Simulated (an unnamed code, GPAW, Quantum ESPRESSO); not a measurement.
# Angle-resolved view of monolayer AlCl3, part 6 of 8

Aim: the bands that angle-resolved photoemission would see on monolayer AlCl3, and the vacuum level.

unnamed code, Quantum ESPRESSO 7.5 and GPAW 26.7.0; DFT, PBEsol, plane-wave PAW, default files, scalar-relativistic (the session's first sound run).

So far, gap on the k-mesh (eV): step 3 (relaxation, PBEsol) 5.65; step 4 (layer-resolved bands, DOS and potential, PBEsol) 5.55; step 5 (the same cell in Quantum ESPRESSO) 5.52.

### 9. The same cell in GPAW

This step: DFT, PBEsol, PAW datasets of GPAW, plane waves, scalar-relativistic (GPAW 26.7.0).

GPAW, with its own PAW datasets and plane waves, is a further check on the main run's cell.

The input, run.py:

```python
import json
import numpy as np
from ase import Atoms
from ase.parallel import paropen
from gpaw import GPAW, PW, FermiDirac, Mixer, MixerDif, setup_paths

setup_paths.insert(0, '.')
atoms = Atoms(['Cl', 'Cl', 'Cl', 'Al', 'Al', 'Cl', 'Cl', 'Cl'],
              cell=[[5.909952, 0.0, 0.0], [-2.950927, 5.120504, 0.0], [0.0, 0.0, 17.642618]],
              scaled_positions=[[0.81624, 0.81624, 0.575305], [0.532364, 0.174508, 0.575201], [0.174508, 0.532364, 0.575201], [0.841002, 0.507888, 0.5], [0.507888, 0.841002, 0.5], [0.174383, 0.816526, 0.424799], [0.816526, 0.174383, 0.424799], [0.532651, 0.532651, 0.424695]],
              pbc=(True, True, True))
params = dict(mode=PW(420),
              xc='PBEsol',
              kpts={'size': (6, 6, 1), 'gamma': True},
              occupations=FermiDirac(0.02),
              nbands=-8,
              maxiter=200,
              txt='gs.txt',
              mixer=Mixer(0.05, 8, 80))
atoms.calc = calc = GPAW(**params)
atoms.get_potential_energy()
ef = calc.get_fermi_level()
nk, ns = len(calc.get_ibz_k_points()), calc.get_number_of_spins()
out = dict(free=atoms.get_potential_energy(force_consistent=True), ef=ef, nel=calc.get_number_of_electrons(), cell=atoms.cell[:], frac=atoms.get_scaled_positions(wrap=False),
           eig=[[calc.get_eigenvalues(k, s) for k in range(nk)] for s in range(ns)], forces=atoms.get_forces(apply_constraint=False))
out['v'] = calc.get_electrostatic_potential().mean(axis=(0, 1))
out['site_potential'] = calc.get_atomic_electrostatic_potentials()
dos = calc.dos(shift_fermi_level=False)
e = ef + np.arange(-30, 12, 0.05)
out['e'], out['dos'] = e - ef, dos.raw_dos(e, width=0.12)
kpts = [[0.333333, 0.333333, 0.0], [0.316667, 0.316667, 0.0], [0.3, 0.3, 0.0], [0.283333, 0.283333, 0.0], ..., [0.35, 0.3, 0.0]]  # list cut here
bands = calc.fixed_density(kpts=kpts, symmetry='off', txt='bands.txt', convergence={'bands': -2})
out['band_e'] = [[bands.get_eigenvalues(k, s) for k in range(len(kpts))] for s in range(ns)]
bands.write('bands.gpw', mode='all')
with paropen('out.json', 'w') as f:
    json.dump(out, f, default=lambda a: a.tolist())
```

Launch:

```bash
gpaw-setup -f PBEsol Cl > setup.log
gpaw-setup -f PBEsol Al > setup.log
OMP_NUM_THREADS=1 mpirun -n 8 gpaw python run.py > run.log
```

Numbers of over 12 decimals in the logs are rounded to 6 here.

What it wrote:

```text
__  _  _
 | _ |_)|_||  |
 |__||  | ||/\| - 26.7.0

units:  Angstrom and eV
cores:  8
OpenMP: True

Versions:

Paths:

Git-hashes:

OMP_NUM_THREADS: 1

Environment variables:
  GPAW_CPUPY:          False
  GPAW_DEBUG:          False
  GPAW_MPI_BACKEND:    cgpaw
  GPAW_MPI_OPTIONS:    None
  GPAW_NO_C_EXTENSION: False
  GPAW_NO_GPU_MPI:     False
  GPAW_TRACE:          False
  GPAW_USE_GPUS:       False

Input parameters:
  mode=PW(ecut=420.0),
  kpts=MonkhorstPack(size=(6, 6, 1), gamma=True),
  maxiter=200,
  mixer=Pulay(name='pulay', nmaxold=8, beta=0.05, weight=80, sigma=0.015, g_ss=None),
  nbands=-8,
  occupations=Occupations(name='fermi-dirac', width=0.02, fixmagmom=False),
  xc=XC(name='PBEsol')

Diagonalizing LCAO Hamiltonian
Converting LCAO to pw mode

                   Cl
           Cl Al
                 Cl Al
          Cl
                Cl
                     Cl

Atoms  # Å, Bohr magnetons
|   | symbol |         x |        y |         z |    initial magnetic moments |
|---|--------|-----------|----------|-----------|-----------------------------|
| 0 |     Cl |  2.415275 | 4.179560 | 10.149886 | ( 0.0000,  0.0000,  0.0000) |
| 1 |     Cl |  2.631285 | 0.893569 | 10.148052 | ( 0.0000,  0.0000,  0.0000) |
| 2 |     Cl | -0.539633 | 2.725972 | 10.148052 | ( 0.0000,  0.0000,  0.0000) |
| 3 |     Al |  3.471541 | 2.600643 |  8.821309 | ( 0.0000,  0.0000,  0.0000) |
| 4 |     Al |  0.519858 | 4.306354 |  8.821309 | ( 0.0000,  0.0000,  0.0000) |
| 5 |     Cl | -1.378913 | 4.181025 |  7.494566 | ( 0.0000,  0.0000,  0.0000) |
| 6 |     Cl |  4.311038 | 0.892929 |  7.494566 | ( 0.0000,  0.0000,  0.0000) |
| 7 |     Cl |  1.576128 | 2.727442 |  7.492732 | ( 0.0000,  0.0000,  0.0000) |

Unit cell  # Å
| periodic |         x |        y |         z |   lengths |     angles |
|----------|-----------|----------|-----------|-----------|------------|
|      yes |  5.909952 | 0.000000 |  0.000000 |  5.909952 |  90.000000 |
|      yes | -2.950927 | 5.120504 |  0.000000 |  5.909952 |  90.000000 |
|      yes |  0.000000 | 0.000000 | 17.642618 | 17.642618 | 119.954684 |

Number of symmetries: 1
Symmetry operations  # r_c * U_cc + t_c -> r_c
|   | kind |            matrix            |
|---|------|------------------------------|
| 0 |  E   |  1, 0, 0,  0, 1, 0,  0, 0, 1 |

BZ-sampling:
  Number of BZ points: 36
  Number of IBZ points: 20

  Monkhorst-Pack size: [6, 6, 1]
  Monkhorst-Pack shift: [0.083333, 0.083333, 0.0]

K-points  # in reciprocal-cell coordinates
|     |                                coordinates |     weight |
|-----|--------------------------------------------|------------|
|   0 | (  0.00000000,   0.00000000,   0.00000000) | 0.02777778 |
|   1 | (  0.00000000,   0.16666667,   0.00000000) | 0.05555556 |
|   2 | (  0.00000000,   0.33333333,   0.00000000) | 0.05555556 |
|   3 | (  0.00000000,   0.50000000,   0.00000000) | 0.02777778 |
|   4 | (  0.16666667,  -0.33333333,   0.00000000) | 0.05555556 |
|   5 | (  0.16666667,  -0.16666667,   0.00000000) | 0.05555556 |
|   6 | (  0.16666667,   0.00000000,   0.00000000) | 0.05555556 |
|   7 | (  0.16666667,   0.16666667,   0.00000000) | 0.05555556 |
|   8 | (  0.16666667,   0.33333333,   0.00000000) | 0.05555556 |
|   9 | (  0.16666667,   0.50000000,   0.00000000) | 0.05555556 |
| ... |                                            |            |
|  19 | (  0.50000000,   0.50000000,   0.00000000) | 0.02777778 |

Plane wave coefficients: 10480
Cutoff: 420.0 eV

Spin-components: 1 (collinear spins)
Bands:           32
Projectors:      40
Spin-degeneracy: 2
Datatype:        complex128

  Storage: CPU
  Wave functions: 106_117_120 bytes (13_264_640 per core)
  Projectors: 89_536_320 bytes (11_192_040 per core)

Parallelization:
  kpt:    4
  domain: 2
  band:   1

Density:
  Valence electrons: 48.0
  Components: 1
  Grid points: [28 28 84]
  Charge: 0.0  # |e|

Potential:
  Grid points: [28 28 84]

species:
  Cl:
    name:    Chlorine
    Z:       17.0
    valence: 7
    core:    10
    charge:  0.0  # [|e|]
    compensation charges:
      type: gauss
      rc: 0.25  # [Å]
      lmax: 2
    cutoffs:
      filter: 1.40  # [Å]
      core: 1.49  # [Å]
    projectors
    | kind |    occ | energy [eV] | rcut [Å] |
    |------|--------|-------------|----------|
    |   3s |  2.000 |     -20.615 |    0.794 |
    |   3p |  5.000 |      -8.561 |    0.794 |
    |    s |        |       6.597 |    0.794 |
    |    p |        |      18.651 |    0.794 |
    |    d |        |       0.000 |    0.794 |

    Using partial waves for Cl as LCAO basis

  Al:
    name:    Aluminium
    Z:       13.0
    valence: 3
    core:    10
    charge:  0.0  # [|e|]
    compensation charges:
      type: gauss
      rc: 0.34  # [Å]
      lmax: 2
    cutoffs:
      filter: 1.91  # [Å]
      core: 2.36  # [Å]
    projectors
    | kind |    occ | energy [eV] | rcut [Å] |
    |------|--------|-------------|----------|
    |   3s |  2.000 |      -7.715 |    1.085 |
    |   3p |  1.000 |      -2.689 |    1.085 |
    |    s |        |      19.497 |    1.085 |
    |    p |        |      24.522 |    1.085 |
    |    d |        |       0.000 |    1.085 |

    Using partial waves for Al as LCAO basis

Reference energy: -88396.880590  # eV

eigensolver:
  PPCG
  Converge bands: occupied
  niter=2

density mixing:
  Pulay-Mixer
  Linear mixing parameters: 0.05
  Old densities: 8
  Fourier metric: weight=80, sigma=0.015

occupation numbers:
  Fermi-Dirac:
    width: 0.0200  # eV

poisson solver:
  ecut: 3360.0  # eV

xc functional:
  name: PBEsol with 2 nearest neighbor stencil

convergence criteria:
- Maximum [total energy] change in last 3 cyles: 0.0005 eV / valence electron
- Maximum integral of absolute [dens]ity change: 0.0001 electrons / valence electron
- Maximum integral of absolute [eigenst]ate change: 4e-08 eV^2 / valence electron
maximum number of iterations: 200

SCF iterations
|iter     |      energy | eigst |  dens |
|---------|-------------|-------|-------|
|iter:   1|  -32.521595 | -0.19 |       |
|iter:   2|  -32.507718 | -1.64 | -1.17 |
|iter:   3|  -32.148441 | -2.21 | -1.20 |
|iter:   4|  -32.101514 | -2.43 | -1.44 |
|iter:   5|  -32.101432 | -3.09 | -1.66 |
|iter:   6|  -32.108584c| -3.39 | -1.97 |
|iter:   7|  -32.103544c| -3.38 | -2.36 |
|iter:   8|  -32.103657c| -4.17 | -2.83 |
|iter:   9|  -32.103463c| -5.08 | -2.91 |
|iter:  10|  -32.103401c| -5.33 | -3.10 |
|iter:  11|  -32.103397c| -6.01 | -3.45 |
|iter:  12|  -32.103382c| -5.98 | -3.52 |
|iter:  13|  -32.103382c| -7.15 | -4.17c|
|iter:  14|  -32.103382c| -7.82c| -4.21c|

Converged in 14 steps
Energy contributions relative to reference atoms: (reference = -88396.880590)

Energy contributions:
  Kinetic:          32.205001
  Coulomb:         -29.349404
  Zero:             -0.042194
  External:          0.000000
  Xc:              -34.916786
  Entropy:          -0.000000
  Spinorbit:         0.000000
  ----------------------------
  Free energy:     -32.103382
  Extrapolated:    -32.103382

dipole moment: (1.569816, 2.716520, 0.000053)  # |e|*Ang

Fermi level: -2.070
Eigenvalues  # (at kpt = [0.000, 0.000, 0.000])
| band index |      eig [eV] | occ [0-2] |
|------------|---------------|-----------|
|          0 |       -19.483 |     2.000 |
|        ... |               |           |
|         16 |        -6.011 |     2.000 |
|         17 |        -5.700 |     2.000 |
|         18 |        -5.691 |     2.000 |
|         19 |        -5.478 |     2.000 |
|         20 |        -5.036 |     2.000 |
|         21 |        -5.029 |     2.000 |
|         22 |        -4.919 |     2.000 |
|         23 |        -4.916 |     2.000 |
|         24 |         0.732 |     0.000 |
|         25 |         0.884 |     0.000 |
|         26 |         2.301 |     0.000 |
|         27 |         2.658 |     0.000 |
|         28 |         2.853 |     0.000 |
|         29 |         3.567 |     0.000 |
|         30 |         3.573 |     0.000 |
|         31 |         3.582 |     0.000 |

Gap: 5.548 eV
Transition (v -> c):
  (s=0, k=19, n=23, [0.50, 0.50, 0.00]) -> (s=0, k=16, n=24, [0.50, 0.00, 0.00])
Direct/indirect transitions are different
Direct gap: 5.551 eV
Transition at: (s=0, k=16, n=23, [0.50, 0.00, 0.00])

Forces  # eV/Ang
|        x |        y |        z |
|----------|----------|----------|
|  0.01370 |  0.02371 |  0.05477 |  # Cl   0
| -0.02342 | -0.00080 |  0.05317 |  # Cl   1
|  0.01099 | -0.02068 |  0.05317 |  # Cl   2
|  0.01504 | -0.00867 |  0.00001 |  # Al   3
| -0.01502 |  0.00870 |  0.00001 |  # Al   4
| -0.01102 |  0.02070 | -0.05318 |  # Cl   5
|  0.02344 |  0.00078 | -0.05317 |  # Cl   6
| -0.01370 | -0.02372 | -0.05478 |  # Cl   7

```

Numbers from this step:

| Quantity | Value |
| --- | --- |
| free energy | -32.10 eV |
| Fermi energy | -2.070 eV |
| gap on the k-mesh | 5.548 eV |
| upper vacuum level less the lowest empty level (Kohn–Sham affinity) | 2.331 eV |

A(k,E), total over k along the path and E. Zero: valence-band maximum.

Ten even steps from '0' (0.0 eV⁻¹) to '9' (7.2 eV⁻¹), each cell a mean:
```
334555444332123334456666665433
332222223444444433221000112333
000000000000000000000000000000
000111221100000111222111111100
333222222233333222221111222233
000000000000000000000000000000
000000000000000000000000000000
000000000000000000000000000000
000000000000000000000000000000
000000000000000000000000000000
000000000000000000000000000000
000000000000000000000000000000
000000000000000000000000000000
333222222334444332222222222223
887777788876667887777888888888
778899998778888788998766777777
223443334443334444445555543322
654333322100000112222222234566
123344433344444433344566654321
544433345556665554333211123445
001122222222222222223333322100
333210000000000000000111112333
```
Columns: k along the path (Å⁻¹) from 0 to 1.68; rows upwards: E (eV) from -4.89 to 8.26.

Peaks of A(k,E) at the labelled points: for each region the eleven nearest the zero at most, each over 6 % of that point's highest, and the highest may be left out; weight and spread sum the levels within three half widths or 0.3 eV, so near peaks share levels. Peaks of the spectral function, the first 40 of 99 rows:

```csv
point,weight on,E (eV),A (1/eV),weight near the peak,rms spread of levels (eV)
K,total,-4.59,6.437,2,0.001
K,total,-3.43,7.016,3,0.111
K,total,-3.21,4.412,3,0.111
K,total,-2.31,8.066,3,0.058
K,total,-1.87,4.005,1,0
K,total,-1.23,4.276,1,0
K,total,-0.83,9.357,5,0.133
K,total,-0.61,8.406,4,0.111
K,total,-0.29,5.444,3,0.099
K,total,-0.09,7.403,3,0.099
K,total,5.71,6.395,2,0.001
K,top,-4.59,1.675,0.519,0.001
K,top,-3.43,2.043,0.864,0.11
K,top,-3.21,1.253,0.864,0.11
K,top,-2.31,2.439,0.904,0.058
K,top,-1.87,1.154,0.284,0
K,top,-1.23,1.392,0.33,0
K,top,-0.83,2.866,1.576,0.135
K,top,-0.59,2.697,1.549,0.187
K,top,-0.29,1.757,1.008,0.097
K,top,-0.09,2.535,1.008,0.097
K,top,5.71,1.418,0.443,0.001
K,middle,-4.59,1.84,0.574,0.001
K,middle,-3.43,1.437,0.676,0.115
K,middle,-3.21,1.122,0.676,0.115
K,middle,-2.31,1.599,0.602,0.059
K,middle,-1.87,0.763,0.191,0
K,middle,-1.23,0.618,0.142,0
K,middle,-0.81,1.611,0.755,0.12
K,middle,-0.61,1.202,0.67,0.108
K,middle,-0.31,0.784,0.607,0.213
K,middle,-0.11,0.727,0.338,0.105
K,middle,5.71,2.448,0.767,0.001
Γ,total,-4.17,3.424,1,0
Γ,total,-3.43,8.723,3,0.039
Γ,total,-2.89,6.743,2,0.003
Γ,total,-1.69,3.844,1,0
Γ,total,-1.31,5.216,3,0.095
Γ,total,-1.13,7.939,3,0.095
Γ,total,-0.81,7.912,3,0.102
```

From the valence-band maximum. The planar mean, electrostatic potential by z:

z (Å), planar mean, electrostatic potential (eV) and a bar from the least value:
```
      0.0        7.9 ##############################
      0.5        7.9 ##############################
      1.0        7.9 ##############################
      1.5        7.9 ##############################
      2.0        7.9 ##############################
      2.5        7.9 ##############################
      3.0        7.9 ##############################
      3.5        7.9 ##############################
      4.0        7.9 ##############################
      4.5        7.9 ##############################
      5.0        7.9 ##############################
      5.5        7.8 ##############################
      6.0        7.6 ##############################
      6.5        6.4 ############################
      7.0       -0.3 ##################
      7.5      -13.2 
      8.0       -2.8 ###############
      8.5       -1.8 ################
      9.0       -2.7 ###############
      9.5       -1.2 #################
     10.0      -11.7 ##
     10.5       -4.4 #############
     11.0        5.4 ##########################
     11.5        7.4 #############################
     12.0        7.8 ##############################
     12.5        7.9 ##############################
     13.0        7.9 ##############################
     13.5        7.9 ##############################
     14.0        7.9 ##############################
     14.5        7.9 ##############################
     15.0        7.9 ##############################
     15.5        7.9 ##############################
     16.0        7.9 ##############################
     16.5        7.9 ##############################
     17.0        7.9 ##############################
     17.5        7.9 ##############################
```

The DOS has structure finer than the step of the table below, so its rows give means over 0.5 eV, whole bins alone (the curve runs from -15.9 to 7.91 eV). Peaks (eV: height): -13.39: 14.9, -12.99: 15.1, -2.89: 10.9, -1.19: 14.8, -0.79: 18.8, -0.19: 15.2, 5.71: 8.18.

Table of DOS by E, zero at the valence-band maximum; means over each step:

```csv
E (eV),DOS (states/eV/cell)
-15.5,0
-15.0,0.0229
-14.5,2.29
-14.0,3.01
-13.5,8.81
-13.0,9.70
-12.5,0.164
-12.0,0
-11.5,0
-11.0,0
-10.5,0
-10.0,0
-9.5,0
-9.0,0
-8.5,0
-8.0,0
-7.5,0
-7.0,0
-6.5,0
-6.0,1.2e-4
-5.5,0.866
-5.0,2.86
-4.5,2.37
-4.0,3.10
-3.5,6.36
-3.0,6.57
-2.5,4.79
-2.0,4.31
-1.5,6.58
-1.0,13.9
-0.5,12.3
0.0,8.00
0.5,0.00740
1.0,0
1.5,0
2.0,0
2.5,0
3.0,0
3.5,0
4.0,0
4.5,0
5.0,6.0e-4
5.5,3.30
6.0,4.34
6.5,0.353
7.0,0.111
7.5,4.74
```

Levels are drawn here with a half width of 0.1 eV, so heights of A(k,E) don't compare between steps with other widths.

(Part 6 of 8 ends here.)

[Logs are printed without paths, hosts, clocks, repeated set-up lines and the standing remarks that a program may print on its own settings, such as how far it seeks lower states.]

[Hosts, paths, dates, database ids (printed as entryN), source tags and the programs' standing remarks are cut or masked in the printed files.]

[Maps of the electrostatic potential energy from the unnamed code leave out the sawtooth potential of an applied field or a dipole correction, so their vacuum need not be flat; work functions include it.]
